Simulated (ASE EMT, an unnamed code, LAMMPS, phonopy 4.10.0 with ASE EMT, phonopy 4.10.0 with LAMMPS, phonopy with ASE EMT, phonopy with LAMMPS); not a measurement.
# AlCu (Pm-3m): interatomic potentials against DFT phonons, part 6 of 6

How near do fitted potentials come to DFT for the vibrations of AlCu (Pm-3m)?

unnamed code; DFT LDA, scalar-relativistic, plane waves, PAW (first level; the others are named where they enter).

So far, highest frequency (cm⁻¹): step 8 (force constants by phonopy, LAMMPS angular-dependent potential (AlCu) (own cell)) 455; step 14 (force constants by phonopy, LAMMPS analytic bond order (AlCu) (own cell)) 340; step 18 (from forces to phonons, LAMMPS EAM (Cai and Ye, AlCu) (own cell)) 297; step 22 (force constants by phonopy, LAMMPS MEAM (Jelinek, AlSiMgCuFe) (own cell)) 386.

## Step 26: From forces to phonons, ASE EMT EMT (own cell)

Level of this step: effective-medium theory potential (phonopy 4.10.0 with ASE EMT).

Contents of phonons.py:

```python
import numpy as np
import phonopy

ph = phonopy.load('phonopy_disp.yaml', produce_fc=False, is_nac=False)
f = np.load('forces.npy')
ph.forces = f - f.mean(axis=1, keepdims=True)
ph.produce_force_constants()
ph.symmetrize_force_constants()
ph.run_mesh([4, 4, 4], is_gamma_center=True)
for q, w, x in zip(ph.mesh.qpoints, ph.mesh.weights, ph.mesh.frequencies):
    print('q', np.round(q, 4), 'weight', w, 'THz', np.round(x, 3))
ph.run_mesh([15, 15, 15], is_gamma_center=True)
ph.run_thermal_properties(temperatures=[100, 300], cutoff_frequency=0.05)
for t, F, S, C in zip(*ph.thermal_properties.thermal_properties):
    print(f'T {t:.0f} K  F {F:.3f} kJ/mol  S {S:.3f} J/K/mol  Cv {C:.3f} J/K/mol')
```

The run is started by

```
$ python phonons.py
```

What it wrote:

```text
q [0. 0. 0.] weight 1 THz [0.    0.    0.    7.474 7.474 7.474]
q [0.25 0.   0.  ] weight 6 THz [2.664 2.772 2.772 7.2   7.2   7.622]
q [-0.5  0.   0. ] weight 3 THz [3.697 4.177 4.177 6.762 6.762 7.789]
q [0.25 0.25 0.  ] weight 12 THz [-1.026  3.44   3.926  6.874  7.265  7.965]
q [-0.5   0.25  0.  ] weight 12 THz [1.99  2.592 4.178 6.418 7.717 8.132]
q [-0.5 -0.5  0. ] weight 3 THz [-1.57  -1.57   4.18   6.054  8.369  8.369]
q [0.25 0.25 0.25] weight 8 THz [2.655 2.655 3.38  7.211 7.716 7.716]
q [-0.5   0.25  0.25] weight 12 THz [1.872 2.583 4.121 7.335 7.488 8.149]
q [-0.5  -0.5   0.25] weight 6 THz [2.487 2.487 4.119 7.013 8.164 8.164]
q [-0.5 -0.5 -0.5] weight 1 THz [4.054 4.054 4.054 7.853 7.853 7.853]
T 100 K  F 5.190 kJ/mol  S 23.318 J/K/mol  Cv 29.264 J/K/mol
T 300 K  F -4.244 kJ/mol  S 66.140 J/K/mol  Cv 45.308 J/K/mol
```

Numbers from this step:

| Property | Result |
| --- | --- |
| share of modes beyond 3i cm⁻¹ on the dense interpolated mesh | 0.0274 |
| lowest frequency on the path | -52.36 cm⁻¹ |
| highest optical zone-centre mode (no LO-TO term) | 249.3 cm⁻¹ |
| lowest optical zone-centre mode | 249.3 cm⁻¹ |
| lowest mode on the q mesh (acoustic ones at the zone centre apart) | -52.36 cm⁻¹ |

No LO-TO term; unit eigenvectors of the mass-weighted matrix. Modes at Γ, with each element's share of the kinetic energy:

```
mode  frequency (cm⁻¹)  symmetry  Al %  Cu %
   1               0.0       T1u    30    70
   2               0.0       T1u    30    70
   3               0.0       T1u    30    70
   4             249.3       T1u    70    30
   5             249.3       T1u    70    30
   6             249.3       T1u    70    30
```

Frequencies (cm⁻¹) at each irreducible wavevector; negative means imaginary. Frequencies by wavevector:

```
 q (fractions)  star  mode 1  mode 2  mode 3  mode 4  mode 5  mode 6
         0 0 0     1       0       0       0   249.3   249.3   249.3
      0.25 0 0     6   88.85   92.46   92.46   240.2   240.2   254.2
      -0.5 0 0     3   123.3   139.3   139.3   225.6   225.6   259.8
   0.25 0.25 0    12  -34.24   114.8   130.9   229.3   242.3   265.7
   -0.5 0.25 0    12   66.38   86.46   139.4   214.1   257.4   271.3
   -0.5 -0.5 0     3  -52.36  -52.36   139.4   201.9   279.2   279.2
0.25 0.25 0.25     8   88.55   88.55   112.7   240.5   257.4   257.4
-0.5 0.25 0.25    12   62.45   86.15   137.5   244.7   249.8   271.8
-0.5 -0.5 0.25     6   82.96   82.96   137.4   233.9   272.3   272.3
-0.5 -0.5 -0.5     1   135.2   135.2   135.2   261.9   261.9   261.9
```

The thermal lines of the log leave the imaginary modes out and are not taken as results.

The highest optical mode at Γ goes from 259 cm⁻¹ in the first level to 249 cm⁻¹, in a cell 13.9 % larger, which alone would push it that way. The lowest mode on the 4×4×4 mesh, acoustic ones at Γ apart, is imaginary, 52i cm⁻¹.

## Step 27: Side by side: unnamed-code LDA and ASE EMT (own cell)

Numbers from this step:

| Item | Value |
| --- | --- |
| root-mean-square difference | 9.3 cm⁻¹ |
| largest difference | 9.3 cm⁻¹ |
| root-mean-square difference on the path | 35.8 cm⁻¹ |
| largest difference on the path | 111.4 cm⁻¹ |

Optical modes, paired by symmetry label. Frequencies side by side, by row:

```
q (reciprocal lattice)  mode  unnamed LDA (cm⁻¹)  ASE EMT (own cell) (cm⁻¹)
                 0 0 0     4              258.6                      249.3
                 0 0 0     5              258.6                      249.3
                 0 0 0     6              258.6                      249.3
```

Lines: unnamed-code LDA. The phonon branches at the labelled points (cm⁻¹):

```
  point  branch 1  branch 2  branch 3  branch 4  branch 5  branch 6
      Γ         0         0         0       259       259       259
halfway        93        93       117       248       248       298
      X       133       133       158       235       235       336
halfway       103       105       147       239       291       331
      M        59        59       160       243       328       328
halfway       -38       123       153       243       290       297
      Γ         0         0         0       259       259       259
halfway        68        68       148       283       283       301
      R       109       109       109       289       289       289
halfway        85       108       126       259       298       323
      X       133       133       158       235       235       336
      R       109       109       109       289       289       289
halfway        76        76       137       267       312       312
      M        59        59       160       243       328       328
```

The same for ASE EMT (own cell):

```
point  branch 1  branch 2  branch 3  branch 4  branch 5  branch 6
    Γ         0         0         0       249       249       249
    X       123       139       139       226       226       260
    M       -52       -52       139       202       279       279
    Γ         0         0         0       249       249       249
    R       135       135       135       262       262       262
    X       123       139       139       226       226       260
    R       135       135       135       262       262       262
    M       -52       -52       139       202       279       279
```

The first set of phonon branches as a text plot (rows in cm⁻¹):

```
    328 |     *************                         ******    ***
    312 |    *       *    ***            ***      **        **
    295 |   *       *       *          ** ************    **
    279 |  *       *         **       ****      ***   *    **
    263 |**       *           ********             **        **
    247 |  ***   *  ************                     ****      **
    231 |     ******                                   ***
    214 |
    198 |
    182 |
    166 |       *     ***                                *      *
    150 |     ** * ***   *****        ***               *     **
    134 |    * ****        ** *      *   *          ******  **
    117 |   * *    *      *    *          *     **** **   **
    101 |    *      *        *      *      ************   **
     85 |  **       **   *    * *        **      ****       *
     69 |  *          * *      *        *                    **
     53 | *            ***      *  *  **                       **
     37 | *               *      *   *
     20 |*                       * **
      4 |                         *
    -12 |                  *    **
    -28 |                   * **
    -44 |                    *
         Γ      X      M          Γ            R         R      M
```

Differences on the mesh leave out the acoustic modes at Γ and count each listed wavevector once.

The two meshes share Γ alone, where the optical modes differ by 9.3 cm⁻¹ at most; along the path, away from Γ and branch by branch, the interpolated bands part by up to 111 cm⁻¹.

## Step 28: Displaced cells, LAMMPS angular-dependent potential (AlCu)

This step: angular-dependent potential (AlCu) interatomic potential (LAMMPS 22 Jul 2025).

Contents of forces.py:

```python
import os
import numpy as np
from ase.io import read, write
from ase.calculators.lammpslib import LAMMPSlib
from glob import glob

def calculator(label):
    return LAMMPSlib(lmpcmds=['pair_style adp', 'pair_coeff * * AlCu.adp Al Cu'],
                     atom_types={'Al': 1, 'Cu': 2}, lammps_header=['units metal', 'atom_style atomic', 'atom_modify map array sort 0 0'], log_file=label + '.lammps', keep_alive=True)

forces = []
for name in sorted(glob('POSCAR-*')):
    atoms = read(name, format='vasp')
    atoms.calc = calculator(name.replace('POSCAR', 'disp'))
    forces.append(atoms.get_forces())
    print(name, 'energy', round(atoms.get_potential_energy(), 6), 'eV  largest force', round(float(abs(forces[-1]).max()), 5), 'eV/A', flush=True)
np.save('forces.npy', np.array(forces))
```

Contents of POSCAR:

```
Al Cu
 1.0000000000000000
     2.9224858520123549   -0.0000000000000000    0.0000000000000000
    -0.0000000000000000    2.9224858520123549    0.0000000000000000
     0.0000000000000000    0.0000000000000000    2.9224858520123549
 Al  Cu 
   1   1
Direct
  0.0000000000000000  0.0000000000000000 -0.0000000000000000
  0.5000000000000000  0.5000000000000000  0.5000000000000000
```

Contents of displace.py:

```python
import phonopy
from phonopy.interface.calculator import read_crystal_structure, write_supercells_with_displacements

cell, info = read_crystal_structure('POSCAR', interface_mode='vasp')
ph = phonopy.Phonopy(cell, supercell_matrix=[4, 4, 4], primitive_matrix='P')
ph.generate_displacements(distance=0.03)
write_supercells_with_displacements('vasp', ph.supercell, ph.supercells_with_displacements)
ph.save('phonopy_disp.yaml')
print(len(ph.supercells_with_displacements), 'displaced supercells of', len(ph.supercell), 'atoms')
```

The run is started by

```
$ python displace.py
$ python forces.py
```

What it wrote:

```text
POSCAR-001 energy -515.498527 eV  largest force 0.29011 eV/A
POSCAR-002 energy -515.499444 eV  largest force 0.22905 eV/A
```

The largest force components lie between 0.23 and 0.29 eV/Å.

## Step 29: From forces to phonons, LAMMPS angular-dependent potential (AlCu)

phonons.py is that of step 26.

The run is started by

```
$ python phonons.py
```

What it wrote:

```text
q [0. 0. 0.] weight 1 THz [-0.    -0.    -0.     9.435  9.435  9.435]
q [0.25 0.   0.  ] weight 6 THz [3.452 3.452 4.819 8.801 8.801 9.723]
q [-0.5  0.   0. ] weight 3 THz [ 5.22   5.22   5.687  8.091  8.091 10.705]
q [0.25 0.25 0.  ] weight 12 THz [ 4.374  4.4    5.319  8.445  9.486 10.414]
q [-0.5   0.25  0.  ] weight 12 THz [ 4.713  4.758  5.184  8.125  9.804 10.753]
q [-0.5 -0.5  0. ] weight 3 THz [ 4.546  4.546  5.113  8.119 10.802 10.802]
q [0.25 0.25 0.25] weight 8 THz [4.94  4.94  4.964 9.835 9.835 9.847]
q [-0.5   0.25  0.25] weight 12 THz [ 4.723  4.759  5.379  9.074  9.829 10.57 ]
q [-0.5  -0.5   0.25] weight 6 THz [ 5.168  5.168  5.427  9.3   10.522 10.522]
q [-0.5 -0.5 -0.5] weight 1 THz [ 6.039  6.039  6.039 10.666 10.666 10.666]
T 100 K  F 8.326 kJ/mol  S 10.826 J/K/mol  Cv 21.757 J/K/mol
T 300 K  F 2.055 kJ/mol  S 49.044 J/K/mol  Cv 44.253 J/K/mol
```

Numbers from this step:

- share of modes beyond 3i cm⁻¹ on the dense interpolated mesh: 0
- mean frequency: 240.7 cm⁻¹
- Debye temperature (second moment): 474 K
- logarithmic mean frequency: 224.9 cm⁻¹
- lowest frequency on the path: 0 cm⁻¹
- highest optical zone-centre mode (no LO-TO term): 314.7 cm⁻¹
- lowest optical zone-centre mode: 314.7 cm⁻¹
- lowest mode on the q mesh (acoustic ones at the zone centre apart): 115.2 cm⁻¹
- zero-point energy per atom: 44.76 meV
- heat capacity at 300 K: 22.13 J/(mol atoms K)
- vibrational entropy at 300 K: 24.54 J/(mol atoms K)

No LO-TO term; unit eigenvectors of the mass-weighted matrix. Modes at Γ, with each element's share of the kinetic energy:

```
mode  frequency (cm⁻¹)  symmetry  Al %  Cu %
   1               0.0       T1u    30    70
   2               0.0       T1u    30    70
   3               0.0       T1u    30    70
   4             314.7       T1u    70    30
   5             314.7       T1u    70    30
   6             314.7       T1u    70    30
```

Frequencies (cm⁻¹) at each irreducible wavevector; negative means imaginary. Frequencies by wavevector:

```
 q (fractions)  star  mode 1  mode 2  mode 3  mode 4  mode 5  mode 6
         0 0 0     1       0       0       0   314.7   314.7   314.7
      0.25 0 0     6   115.2   115.2   160.8   293.6   293.6   324.3
      -0.5 0 0     3   174.1   174.1   189.7   269.9   269.9   357.1
   0.25 0.25 0    12   145.9   146.8   177.4   281.7   316.4   347.4
   -0.5 0.25 0    12   157.2   158.7   172.9     271     327   358.7
   -0.5 -0.5 0     3   151.6   151.6   170.5   270.8   360.3   360.3
0.25 0.25 0.25     8   164.8   164.8   165.6   328.1   328.1   328.5
-0.5 0.25 0.25    12   157.5   158.8   179.4   302.7   327.9   352.6
-0.5 -0.5 0.25     6   172.4   172.4     181   310.2     351     351
-0.5 -0.5 -0.5     1   201.4   201.4   201.4   355.8   355.8   355.8
```

The highest optical mode at Γ goes from 259 cm⁻¹ in the first level to 315 cm⁻¹ in the same cell, which was relaxed with LDA and not with angular-dependent potential (AlCu).

## Step 30: Side by side: unnamed-code LDA and LAMMPS angular-dependent potential (AlCu)

Worked out from the results:

| Property | Result |
| --- | --- |
| root-mean-square difference | 56.1 cm⁻¹ |
| largest difference | 56.1 cm⁻¹ |
| root-mean-square difference on the path | 56.1 cm⁻¹ |
| largest difference on the path | 184.7 cm⁻¹ |

Optical modes, paired by symmetry label. Frequencies side by side, by row:

```
q (reciprocal lattice)  mode  unnamed LDA (cm⁻¹)  LAMMPS angular-dependent potential (AlCu) (cm⁻¹)
                 0 0 0     4              258.6                                             314.7
                 0 0 0     5              258.6                                             314.7
                 0 0 0     6              258.6                                             314.7
```

Lines: unnamed-code LDA. The phonon branches at the labelled points (cm⁻¹):

```
  point  branch 1  branch 2  branch 3  branch 4  branch 5  branch 6
      Γ         0         0         0       259       259       259
halfway        93        93       117       248       248       298
      X       133       133       158       235       235       336
halfway       103       105       147       239       291       331
      M        59        59       160       243       328       328
halfway       -38       123       153       243       290       297
      Γ         0         0         0       259       259       259
halfway        68        68       148       283       283       301
      R       109       109       109       289       289       289
halfway        85       108       126       259       298       323
      X       133       133       158       235       235       336
      R       109       109       109       289       289       289
halfway        76        76       137       267       312       312
      M        59        59       160       243       328       328
```

The same for LAMMPS angular-dependent potential (AlCu):

```
point  branch 1  branch 2  branch 3  branch 4  branch 5  branch 6
    Γ         0         0         0       315       315       315
    X       174       174       190       270       270       357
    M       152       152       170       271       360       360
    Γ         0         0         0       315       315       315
    R       201       201       201       356       356       356
    X       174       174       190       270       270       357
    R       201       201       201       356       356       356
    M       152       152       170       271       360       360
```

The first set of phonon branches as a text plot (rows in cm⁻¹):

```
    352 |
    335 |      *********                             *****      *
    319 |     *      ** ****              *       ***        ***
    302 |   **      *      **           ** **   *****      **
    286 |  *       *         **        ***********   **   **
    269 | *                   ***   ***           **        **
    252 |*****   **          ********               ****      **
    236 |     ***************                          ***      *
    219 |
    203 |
    186 |
    169 |
    153 |     ****  **********        ***               **    ***
    136 |    * *****       ** *      *   *           *****  **
    120 |   * *   **      *    *          *     *******    *
    103 |    *      *        *      *      ********** *   **
     86 |  **       **   *    * *        **      *****      *
     70 |  *          * *      *        *                    **
     53 | *            ***      *  *  **                       **
     37 | *               *      *   *
     20 |*                       * **
      3 |                         *
    -13 |                  *    **
    -30 |                   ****
         Γ      X      M          Γ            R         R      M
```

Differences on the mesh leave out the acoustic modes at Γ and count each listed wavevector once.

The two meshes share Γ alone, where the optical modes differ by 56.1 cm⁻¹ at most; along the path, away from Γ and branch by branch, the interpolated bands part by up to 185 cm⁻¹.

## Step 31: The ladder

Results are set side by side.

No LO-TO term in any row. Ladder, by row:

```
                                               level  volume (Å³/atom)  highest (cm⁻¹)  mean of the real modes (cm⁻¹)  deepest imaginary point, path included (cm⁻¹; 0: none)  zero-point energy (eV/cell)  CPU time (s)  supercell
                                         unnamed LDA             12.48           335.8                            196                                                   -38.1                            –         191.8      3x3x3
LAMMPS angular-dependent potential (AlCu) (own cell)             11.49           455.3                          291.7                                                       0                       0.1085             –      4x4x4
        LAMMPS analytic bond order (AlCu) (own cell)             13.63             340                          186.1                                                   -43.8                            –             –      4x4x4
            LAMMPS EAM (Cai and Ye, AlCu) (own cell)             13.88           296.6                          182.6                                                   -32.7                            –             –      4x4x4
        LAMMPS MEAM (Jelinek, AlSiMgCuFe) (own cell)             14.15           386.5                          206.4                                                       0                      0.07678             –      4x4x4
                                  ASE EMT (own cell)             14.22           279.2                          175.8                                                   -52.4                            –             –      4x4x4
           LAMMPS angular-dependent potential (AlCu)             12.48           360.3                          240.7                                                       0                      0.08952             –      4x4x4
```

The highest mode spans 279.2 to 455.3 cm⁻¹ over the rows.

## Step 32: Results

```yaml
space_group_after_relaxation: Pm-3m
volume_per_atom: 12.5 Å³
volume_expansion_coefficient_at_300_k_lattice_part_angular_dependent_potential_alcu: 21.0 1e-6/K
bulk_modulus_at_300_k_lattice_part_angular_dependent_potential_alcu: 229.2 GPa
lattice_thermal_conductivity_at_300_k_lattice_part_angular_dependent_potential_alcu: 46.5 W/(m K)
highest_optical_zone_centre_mode_no_lo_to_term_first_level: 258.6 cm⁻¹
lowest_mode_on_the_q_mesh_acoustic_ones_at_the_zone_centre_apart_first_level: -10.7 cm⁻¹
highest_frequency_dft_lda: 335.8 cm⁻¹
highest_frequency_lammps_angular_dependent_potential_alcu_own_cell: 455.3 cm⁻¹
highest_frequency_lammps_analytic_bond_order_alcu_own_cell: 340 cm⁻¹
highest_frequency_lammps_eam_cai_and_ye_alcu_own_cell: 296.6 cm⁻¹
highest_frequency_lammps_meam_jelinek_alsimgcufe_own_cell: 386.5 cm⁻¹
highest_frequency_ase_emt_own_cell: 279.2 cm⁻¹
highest_frequency_lammps_angular_dependent_potential_alcu: 360.3 cm⁻¹
```

In words: In the first level's cell, LAMMPS angular-dependent potential (AlCu) misses unnamed-code LDA by 17 % of its highest frequency (root mean square, along the path where the supercells differ). Each in its own relaxed cell, LAMMPS EAM (Cai and Ye, AlCu) misses unnamed-code LDA by 8.6 %, and LAMMPS angular-dependent potential (AlCu), the farthest, misses it by 31 % of its highest frequency (root mean square, along the path where the supercells differ). With unnamed-code LDA, AlCu is unstable, with a mode at 11i cm⁻¹, and its spectrum reaches 336 cm⁻¹. On stability, LAMMPS angular-dependent potential (AlCu) (own cell), LAMMPS MEAM (Jelinek, AlSiMgCuFe) (own cell) and LAMMPS angular-dependent potential (AlCu) disagree with the reference. The conductivity holds three-phonon scattering in the relaxation-time approximation alone, on one supercell and mesh, none of them varied; electrons, boundaries and four-phonon events are left out. The quasi-harmonic expansion leaves out anharmonicity at fixed volume and the electrons' free energy. Fitted and semiempirical models are trusted only near the systems that they were fitted to. In a metal the frequencies hang on the k mesh and the smearing, most of all near Kohn anomalies. The structure comes from a database and need not be the phase that is stable at ambient conditions. At 300 K the volume is 0.9 % above the static minimum of the scan, which a comparison of a static cell with room-temperature data leaves out.

[Host names and launcher messages were left out of these logs when they were recorded.]

[Logs are printed without paths, hosts, clocks, repeated set-up lines and the standing remarks that a program may print on its own settings, such as how far it seeks lower states.]

[Hosts, paths, dates, database ids (printed as entryN), source tags and the programs' standing remarks are cut or masked in the printed files.]
